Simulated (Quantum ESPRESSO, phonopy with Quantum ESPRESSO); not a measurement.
# PrP (Fm-3m): two roads to the force constants

Aim: phonons of PrP (Fm-3m) by perturbation theory and by displaced supercells.

Main program and level: Quantum ESPRESSO 7.5; DFT PBEsol, scalar-relativistic, plane waves, PseudoDojo norm-conserving, 4f in core pseudopotentials.

This is a report of a sequence of runs, with most program output left out.

## 1. Set-up

Symmetry: Fm-3m, No. 225, cubic system. Conventional cell: a = 5.880 Å, b = 5.880 Å, c = 5.880 Å, α = 90.00°, β = 90.00°, γ = 90.00°. Pr has 6 P at 2.94 Å nearest. P has 6 Pr at 2.94 Å nearest. Farther neighbours are not listed.

## 2. A first look

Before anything dear is run, a loose run with smearing shows whether this is a metal and how far the cell is from rest.

The input, probe.in:

```
 &control
    calculation='scf',
    prefix='x',
    outdir='./tmp',
    pseudo_dir='./pseudo',
    tprnfor=.true.,
    tstress=.true.,
    verbosity='high',
 /
 &system
    ibrav=2,
    celldm(1)=11.11158961,
    nat=2,
    ntyp=2,
    ecutwfc=44.0,
    input_dft='pbesol',
    occupations='smearing',
    smearing='gaussian',
    degauss=0.01,
 /
 &electrons
    conv_thr=1.0d-07,
    mixing_beta=0.7,
    electron_maxstep=100,
 /
ATOMIC_SPECIES
 Pr    140.9077  Pr.upf
 P      30.9738  P.upf
ATOMIC_POSITIONS crystal
 Pr     0.500000000   0.500000000   0.500000000
 P      0.000000000   0.000000000   0.000000000
K_POINTS automatic
 6 6 6 0 0 0
```

Launch:

```
$ OMP_NUM_THREADS=1 mpirun -n 4 pw.x -nk 4 -in probe.in > probe.out
```

The job ended after 2.6 s (4 MPI ranks of Arm Neoverse V1, shared host; 9.9 s of CPU time).

Read from the output:

```
volume per atom   : 25.41 Å³
pressure          : -0.6560 GPa
gap on the k-mesh : 0 eV
```

No gap opens on this mesh, so smearing is kept; the start stands at -0.66 GPa.

## 3. Relaxation

Frequencies change by per cents with a per cent of volume, so the structure is first brought to rest at this level of theory.

The input, relax.in:

```
 &control
    calculation='vc-relax',
    prefix='x',
    outdir='./tmp',
    pseudo_dir='./pseudo',
    tprnfor=.true.,
    tstress=.true.,
    forc_conv_thr=2.0d-05,
    etot_conv_thr=1.0d-07,
    nstep=40,
 /
 &system
    ibrav=2,
    celldm(1)=11.11158961,
    nat=2,
    ntyp=2,
    ecutwfc=44.0,
    input_dft='pbesol',
    occupations='smearing',
    smearing='mv',
    degauss=0.02,
 /
 &electrons
    conv_thr=1.0d-11,
    mixing_beta=0.7,
    electron_maxstep=100,
 /
 &ions
 /
 &cell
    press_conv_thr=0.1,
 /
ATOMIC_SPECIES
 Pr    140.9077  Pr.upf
 P      30.9738  P.upf
ATOMIC_POSITIONS crystal
 Pr     0.500000000   0.500000000   0.500000000
 P      0.000000000   0.000000000   0.000000000
K_POINTS automatic
 10 10 10 0 0 0
```

Launch:

```
$ OMP_NUM_THREADS=1 mpirun -n 4 pw.x -nk 4 -in relax.in > relax.out
```

It took 26 s on 4 MPI ranks; 1.7 min of CPU time.

Relaxation path:

```tsv
step	energy less that of the first step (eV)	largest force (eV/Å)	pressure (GPa)	volume (Å³)
1	0.0000	0.0000	-0.61	50.82
2	-0.0005	0.0000	-0.36	50.67
3	-0.0007	0.0000	0.00	50.44
4	-0.0007	0.0000	0.00	50.44
5	-0.0007	0.0000	0.00	50.44
```

```tsv
conventional cell, symmetrised	before	after	change
a (Å)	5.880	5.865	-0.3 %
b (Å)	5.880	5.865	-0.3 %
c (Å)	5.880	5.865	-0.3 %
volume (Å³/atom)	25.41	25.22	-0.8 %
```

The relaxed structure:

```xyz
2
Lattice="-2.9326 0.0000 2.9326 0.0000 2.9326 2.9326 -2.9326 2.9326 0.0000" Properties=species:S:1:pos:R:3 pbc="T T T"
Pr   -2.9326    2.9326    2.9326
P     0.0000    0.0000    0.0000
```

The last row of the table of steps is pw.x's closing run on a basis chosen anew for the final cell, so its energy can jump.

Numbers from this step:

```
volume per atom : 25.22 Å³
pressure        : -0.001 GPa
```

The volume changes by -0.8 % from the cell with which this run began.

## 4. Self-consistent run for the response

Perturbation theory inherits every error of the wavefunctions, so the threshold is set near the limit of the arithmetic. Smearing stays on, as the first look found no gap above 0.3 eV.

The input, scf.in:

```
 &control
    calculation='scf',
    prefix='x',
    outdir='./tmp',
    pseudo_dir='./pseudo',
    tprnfor=.true.,
    tstress=.true.,
 /
 &system
    ibrav=2,
    celldm(1)=11.08372321,
    nat=2,
    ntyp=2,
    ecutwfc=44.0,
    input_dft='pbesol',
    occupations='smearing',
    smearing='mv',
    degauss=0.02,
 /
 &electrons
    conv_thr=1.0d-12,
    mixing_beta=0.7,
    electron_maxstep=100,
 /
ATOMIC_SPECIES
 Pr    140.9077  Pr.upf
 P      30.9738  P.upf
ATOMIC_POSITIONS crystal
 Pr     0.500000000   0.500000000   0.500000000
 P      0.000000000   0.000000000   0.000000000
K_POINTS automatic
 10 10 10 0 0 0
```

Launch:

```
$ OMP_NUM_THREADS=1 mpirun -n 4 pw.x -nk 4 -in scf.in > scf.out
```

The job ended after 6.8 s (4 MPI ranks; 27 s of CPU time).

The cell stands at -0.001 GPa, close enough for phonons.

## 5. Phonons on a q mesh

Linear response treats each wavevector in the unit cell, with no supercell; the 2×2×2 mesh fixes the range of the force constants to be had.

The input, ph.in:

```
phonons
 &inputph
    prefix='x',
    outdir='./tmp',
    fildyn='x.dyn',
    tr2_ph=1.0d-18,
    alpha_mix(1)=0.4,
    nmix_ph=8,
    ldisp=.true.,
    nq1=2,
    nq2=2,
    nq3=2,
 /
```

Launch:

```
$ OMP_NUM_THREADS=1 mpirun -n 4 ph.x -nk 4 -in ph.in > ph.out
```

The job ended after 6.3 min (4 MPI ranks; 25 min of CPU time).

Numbers from this step:

| Item | Value |
| --- | --- |
| largest acoustic frequency at the zone centre before the sum rule | -5.21 cm⁻¹ |
| highest optical zone-centre mode (no LO-TO term) | 205.8 cm⁻¹ |
| lowest optical zone-centre mode | 205.8 cm⁻¹ |
| lowest mode on the q mesh (acoustic ones at the zone centre apart) | 97.14 cm⁻¹ |

Frequencies (cm⁻¹) at each irreducible wavevector; negative means imaginary. Frequencies by wavevector:

```tsv
q (fractions)	star	mode 1	mode 2	mode 3	mode 4	mode 5	mode 6
0 0 0	1	-5.21	-5.21	-5.21	205.8	205.8	205.8
0 0 -0.5	4	108.5	108.5	169.8	240.8	240.8	289.9
0 -0.5 -0.5	3	97.14	97.14	128.4	216	216	251.2
```

The acoustic modes at Γ come out as far as 5.2 cm⁻¹ from zero, where they should vanish, a small numerical error.

## 6. Fourier transform to real space

The dynamical matrices of the mesh are Fourier-transformed to force constants in real space.

The input, q2r.in:

```
 &input
    fildyn='x.dyn',
    zasr='simple',
    flfrc='x.fc',
 /
```

Launch:

```
$ q2r.x < q2r.in > q2r.out
```

Run time: 0.47 s. Hardware: 1 thread.

## 7. Dispersion

From the force constants any wavevector is cheap; points of the mesh come back as solved, but for the sum rule and, in polar crystals, the LO-TO term at Γ; the rest is interpolation.

The input, matdyn.in:

```
 &input
    asr='simple',
    flfrc='x.fc',
    flfrq='x.freq',
    flvec='x.modes',
    q_in_band_form=.true.,
    q_in_cryst_coord=.true.,
 /
8
  0.0000000   0.0000000   0.0000000  12  ! GAMMA
 -0.0000000   0.5000000   0.5000000  12  ! X
 -0.0000000   0.6250000   0.3750000   1  ! U
 -0.3750000   0.3750000  -0.0000000  12  ! K
  0.0000000   0.0000000   0.0000000  12  ! GAMMA
 -0.0000000   0.5000000  -0.0000000  12  ! L
 -0.2500000   0.5000000   0.2500000  12  ! W
 -0.0000000   0.5000000   0.5000000   1  ! X
```

Launch:

```
$ matdyn.x -in matdyn.in > matdyn.out
```

Run time: 0.48 s. Hardware: 1 thread.

This step gave:

- lowest frequency on the path: 0 cm⁻¹
- mean frequency: 176.8 cm⁻¹
- Debye temperature (second moment): 351 K
- logarithmic mean frequency: 163 cm⁻¹

Matdyn.x, sum rule simple. The phonon branches at the labelled points (cm⁻¹):

```tsv
point	branch 1	branch 2	branch 3	branch 4	branch 5	branch 6
Γ	0	0	0	206	206	206
halfway	84	84	120	225	225	235
X	97	97	128	216	216	251
halfway	99	108	128	218	224	253
U	103	128	128	222	241	256
jump to K	103	128	128	222	241	256
halfway	90	97	134	221	239	252
Γ	0	0	0	206	206	206
halfway	81	81	124	223	223	250
L	109	109	170	241	241	290
halfway	108	116	152	232	245	271
W	120	122	122	224	248	248
halfway	107	110	128	220	229	253
X	97	97	128	216	216	251
```

Lowest modes at the softest wavevector of the mesh; phase exp(i q.(R + tau)). The modes at q = (0.000, 0.500, 0.500) (shares of kinetic energy by element, %):

```tsv
mode	frequency (cm⁻¹)	Pr %	P %
1	97.1	91	9
2	97.1	91	9
3	128.4	95	5
4	216.0	9	91
5	216.0	9	91
6	251.2	5	95
```

Displacements in mode 1 (97.1 cm⁻¹), the largest set to 1, in the home cell:
```
Pr1  0.00  0.00 -1.00
P2   0.00  0.00  0.69
```

Displacements in mode 6 (251.2 cm⁻¹), the largest set to 1, in the home cell:
```
Pr1  0.00 -0.11  0.00
P2   0.00  1.00  0.00
```

Force constants by pair (phonopy on the run's constants); pairs near half the supercell's span include their periodic images. Pair force constants, by row:

```tsv
atom	neighbour	distance (Å)	third of the trace (eV/Å²)	along the pair's line (eV/Å²)
Pr1	itself	0	7.911	–
Pr1	P	2.933	-0.6134	-1.46
Pr1	Pr	4.147	-0.469	-2.194
Pr1	P	5.079	-0.1395	-0.1395
Pr1	Pr	5.865	-1.137	-1.137
P2	itself	0	6.388	–
P2	Pr	2.933	-0.6134	-1.46
P2	P	4.147	-0.2036	-0.8659
P2	Pr	5.079	-0.1395	-0.1395
P2	P	5.865	-1.208	-1.208
```

Harmonic mean-square displacement, third of the trace. Mean-square displacements:

```tsv
T (K)	Pr1 U_eq (Å²)	P2 U_eq (Å²)
0	0.00108	0.00243
100	0.00176	0.00282
300	0.00455	0.00555
600	0.00895	0.01047
```

Mode patterns, pair constants, displacements and means over the zone were worked out by phonopy from the force constants of q2r.x.

All branches are real along the path.

## 8. Density of states

Sums over the zone need many more wavevectors than were solved, so the interpolation is sampled on a dense mesh.

The input, matdyn.in:

```
 &input
    asr='simple',
    flfrc='x.fc',
    dos=.true.,
    fldos='x.dos',
    nk1=13,
    nk2=13,
    nk3=13,
    deltaE=1.0,
 /
```

Launch:

```
$ matdyn.x -in matdyn.in > matdyn.out
```

Elapsed: 2 s, on 1 thread.

Read from the output:

```yaml
share_of_modes_beyond_3i_cm_minus1_on_the_dense_interpolated_mesh: 0
zero_point_energy_per_atom: 32.9 meV
heat_capacity_at_300_k: 23.33 J/(mol atoms K)
vibrational_entropy_at_300_k: 31.89 J/(mol atoms K)
```

The phonon density of states has structure finer than the step of the table below, so its rows give means over 5 cm⁻¹, whole bins alone (the curve runs from 0 to 289 cm⁻¹). Peaks (cm⁻¹: height): total 106.0: 0.142, 129.0: 0.0450, 225.0: 0.139, 254.0: 0.0631; P 225.0: 0.133, 254.0: 0.0609; Pr 106.0: 0.139, 129.0: 0.0432.

Tetrahedra. The phonon density of states by wavenumber; means over each step; values in 1/cm⁻¹/cell:

```tsv
wavenumber (cm⁻¹)	total	P	Pr
5	6.5e-6	0	6.5e-6
10	2.8e-5	4.0e-6	2.4e-5
15	6.4e-5	1.0e-5	5.4e-5
20	1.1e-4	2.0e-5	9.4e-5
25	1.8e-4	3.0e-5	1.5e-4
30	5.7e-4	9.4e-5	4.7e-4
35	7.9e-4	1.3e-4	6.6e-4
40	0.00106	1.6e-4	9.0e-4
45	0.00154	2.3e-4	0.00131
50	0.00219	3.2e-4	0.00188
55	0.00278	3.8e-4	0.00240
60	0.00353	4.5e-4	0.00308
65	0.00450	5.4e-4	0.00396
70	0.00600	6.6e-4	0.00534
75	0.00776	7.8e-4	0.00697
80	0.0101	9.1e-4	0.00919
85	0.0138	0.00110	0.0127
90	0.0195	0.00135	0.0181
95	0.0308	0.00183	0.0290
100	0.0601	0.00312	0.0570
105	0.107	0.00307	0.104
110	0.0635	0.00197	0.0616
115	0.0440	0.00154	0.0424
120	0.0366	0.00145	0.0352
125	0.0112	4.2e-4	0.0108
130	0.0347	0.00130	0.0334
135	0.0321	0.00104	0.0311
140	0.0291	8.2e-4	0.0283
145	0.0293	6.6e-4	0.0286
150	0.0204	4.2e-4	0.0199
155	0.0136	2.6e-4	0.0133
160	0.00893	1.3e-4	0.00880
165	0.00461	3.9e-5	0.00457
170	2.6e-4	5.0e-7	2.6e-4
175	0	0	0
180	0	0	0
185	0	0	0
190	0	0	0
195	0	0	0
200	0	0	0
205	1.9e-4	1.6e-4	3.3e-5
210	0.00563	0.00480	8.3e-4
215	0.0130	0.0115	0.00149
220	0.0406	0.0375	0.00312
225	0.111	0.106	0.00517
230	0.0776	0.0742	0.00332
235	0.0540	0.0516	0.00239
240	0.0549	0.0526	0.00228
245	0.0557	0.0534	0.00231
250	0.0362	0.0349	0.00130
255	0.0515	0.0499	0.00162
260	0.0370	0.0363	7.3e-4
265	0.0237	0.0234	3.6e-4
270	0.0160	0.0158	2.0e-4
275	0.0114	0.0113	1.1e-4
280	0.00792	0.00787	5.1e-5
285	0.00412	0.00411	1.4e-5
```

Harmonic thermodynamic functions per atom, summed over the density of states scaled to three modes an atom; melting is ignored. Thermodynamic functions:

```tsv
T (K)	F_vib (meV/atom)	S (J/mol-atom/K)	C_V (J/mol-atom/K)
0	32.9	0	0
50	32.57	2.513	6.217
100	29.44	9.795	15.02
200	12.19	22.75	21.56
300	-16.39	31.89	23.33
400	-53.13	38.71	24.02
500	-96.14	44.11	24.34
600	-144.2	48.56	24.52
700	-196.6	52.35	24.64
800	-252.6	55.65	24.71
900	-311.8	58.56	24.76
1000	-373.9	61.17	24.79
```

At 300 K the heat capacity has reached 94 % of the Dulong-Petit value.

## 9. Modes with the sum rule

A rigid shift of the crystal must cost nothing, but grids and finite bases break this; the acoustic sum rule is imposed before the matrix is diagonalised again.

The input, dynmat.in:

```
 &input
    fildyn='x.dyn1',
    asr='simple',
    fileig='dynmat.eig',
 /
```

Launch:

```
$ dynmat.x -in dynmat.in > dynmat.out
```

The job ended after 0.47 s (1 thread).

Read from the output:

- highest optical zone-centre mode (no LO-TO term): 206.0 cm⁻¹
- lowest optical zone-centre mode: 206.0 cm⁻¹

Unit eigenvectors of the mass-weighted matrix after the sum rule; no LO-TO term. The modes at Γ (shares of kinetic energy by element, %):

```tsv
mode	frequency (cm⁻¹)	symmetry	Pr %	P %
1	0.0	acoustic	82	18
2	0.0	acoustic	82	18
3	0.0	acoustic	82	18
4	206.0	T1u	18	82
5	206.0	T1u	18	82
6	206.0	T1u	18	82
```

Displacements in mode 5 (206.0 cm⁻¹), the largest set to 1:
```
Pr1  0.00  0.00 -0.22
P2   0.00  0.00  1.00
```

The rule moves no optical mode by more than 0.2 cm⁻¹.

## 10. Sum rules set otherwise: a sum rule for molecules or wires on a crystal

This rule also removes rotations, which suits molecules and not a crystal; it is tried to see the harm.

The input, dynmat.in:

```
 &input
    fildyn='x.dyn1',
    asr='zero-dim',
    fileig='dynmat.eig',
 /
```

Launch:

```
$ dynmat.x -in dynmat.in > dynmat.out
```

Run time: 0.47 s. Hardware: 1 thread.

The program raised no error, yet the settings are not those of a careful run.

The fault: a sum rule for molecules or wires on a crystal; 2 optical modes are projected out to zero frequency, as if they were rotations.

For a crystal the rule has to be 'simple' or 'crystal'.

Zone-centre frequencies as printed; negative means imaginary. Modes:

```tsv
mode	frequency (cm⁻¹)
1	0
2	0
3	0
4	0
5	0
6	205.9
```

## 11. Sum rules set otherwise (asr no)

Without the rule the raw error of the acoustic modes shows.

The input, dynmat.in:

```
 &input
    fildyn='x.dyn1',
    asr='no',
    fileig='dynmat.eig',
 /
```

Launch:

```
$ dynmat.x -in dynmat.in > dynmat.out
```

Wall time 0.47 s (1 thread).

Numbers from this step:

* highest optical zone-centre mode (no LO-TO term): 205.8 cm⁻¹
* lowest optical zone-centre mode: 205.8 cm⁻¹

Zone-centre frequencies as printed; negative means imaginary. Modes:

```tsv
mode	frequency (cm⁻¹)
1	-5.21
2	-5.21
3	-5.21
4	205.8
5	205.8
6	205.8
```

Against the first rule no mode moves by more than 5.3 cm⁻¹.

## 12. The dispersion under another sum rule (asr no)

The sum rule corrects the force constants themselves, so it can shift branches at any wavevector, low ones most.

The input, matdyn.in:

```
 &input
    asr='no',
    flfrc='x.fc',
    flfrq='x.freq',
    flvec='x.modes',
    q_in_band_form=.true.,
    q_in_cryst_coord=.true.,
 /
8
  0.0000000   0.0000000   0.0000000   8  ! GAMMA
 -0.0000000   0.5000000   0.5000000   8  ! X
 -0.0000000   0.6250000   0.3750000   1  ! U
 -0.3750000   0.3750000  -0.0000000   8  ! K
  0.0000000   0.0000000   0.0000000   8  ! GAMMA
 -0.0000000   0.5000000  -0.0000000   8  ! L
 -0.2500000   0.5000000   0.2500000   8  ! W
 -0.0000000   0.5000000   0.5000000   1  ! X
```

Launch:

```
$ matdyn.x -in matdyn.in > matdyn.out
```

Wall time 0.48 s (1 thread).

This step gave:

```yaml
lowest_frequency_on_the_path: -5.207 cm⁻¹
```

Matdyn.x, sum rule no. The phonon branches at the labelled points (cm⁻¹):

```tsv
point	branch 1	branch 2	branch 3	branch 4	branch 5	branch 6
Γ	-5	-5	-5	206	206	206
halfway	84	84	120	225	225	235
X	97	97	128	216	216	251
halfway	99	108	128	218	224	253
U	103	127	128	222	241	255
jump to K	103	127	128	222	241	255
halfway	90	97	134	221	239	252
Γ	-5	-5	-5	206	206	206
halfway	81	81	124	222	222	249
L	108	108	170	241	241	290
halfway	108	116	152	231	245	271
W	120	122	122	224	248	248
halfway	107	109	128	220	229	253
X	97	97	128	216	216	251
```

At the labelled points the branches move by no more than 5.3 cm⁻¹.

## 13. Displaced cells

Forces on all atoms of a supercell with one atom moved give a row of the force constants; symmetry keeps the number of cells small.

phonopy's generate_displacements, with the cell and distance of the script printed below, gave the displaced supercells; each was written as a pw.x input.

The input, disp-001.in:

```
 &control
    calculation='scf',
    prefix='x',
    outdir='./tmp',
    pseudo_dir='./pseudo',
    tprnfor=.true.,
 /
 &system
    ibrav=0,
    nat=16,
    ntyp=2,
    ecutwfc=44.0,
    input_dft='pbesol',
    occupations='smearing',
    smearing='mv',
    degauss=0.02,
 /
 &electrons
    conv_thr=1.0d-10,
    mixing_beta=0.7,
    electron_maxstep=100,
 /
ATOMIC_SPECIES
 Pr    140.9077  Pr.upf
 P      30.9738  P.upf
CELL_PARAMETERS angstrom
    -5.865253735    0.000000000    5.865253735
     0.000000000    5.865253735    5.865253735
    -5.865253735    5.865253735    0.000000000
ATOMIC_POSITIONS crystal
 Pr     0.253616758   0.250000000   0.250000000
 Pr     0.750000000   0.250000000   0.250000000
 Pr     0.250000000   0.750000000   0.250000000
 Pr     0.750000000   0.750000000   0.250000000
 Pr     0.250000000   0.250000000   0.750000000
 Pr     0.750000000   0.250000000   0.750000000
 Pr     0.250000000   0.750000000   0.750000000
 Pr     0.750000000   0.750000000   0.750000000
 P      0.000000000   0.000000000   0.000000000
 P      0.500000000   0.000000000   0.000000000
 P      0.000000000   0.500000000   0.000000000
 P      0.500000000   0.500000000   0.000000000
 P      0.000000000   0.000000000   0.500000000
 P      0.500000000   0.000000000   0.500000000
 P      0.000000000   0.500000000   0.500000000
 P      0.500000000   0.500000000   0.500000000
K_POINTS automatic
 5 5 5 0 0 0
```

Launch:

```
$ OMP_NUM_THREADS=1 pw.x -in disp-001.in > disp-001.out
```

It took 26 min on 1 thread.

## 14. Displaced cells

disp-002.in, as its differences from disp-001.in of step 13:

```diff
@@ -30,3 +30,3 @@
 ATOMIC_POSITIONS crystal
- Pr     0.253616758   0.250000000   0.250000000
+ Pr     0.250000000   0.250000000   0.250000000
  Pr     0.750000000   0.250000000   0.250000000
@@ -38,3 +38,3 @@
  Pr     0.750000000   0.750000000   0.750000000
- P      0.000000000   0.000000000   0.000000000
+ P      0.003616758   0.000000000   0.000000000
  P      0.500000000   0.000000000   0.000000000
```

Launch:

```
$ OMP_NUM_THREADS=1 pw.x -in disp-002.in > disp-002.out
```

Wall time 28 min (1 thread).

(Part 1 of 2 ends here.)

[Host names and launcher messages were left out of these logs when they were recorded.]

[Logs are printed without paths, hosts, clocks, repeated set-up lines and the standing remarks that a program may print on its own settings, such as how far it seeks lower states.]

[Hosts, paths, dates, database ids (printed as entryN), source tags and the programs' standing remarks are cut or masked in the printed files.]
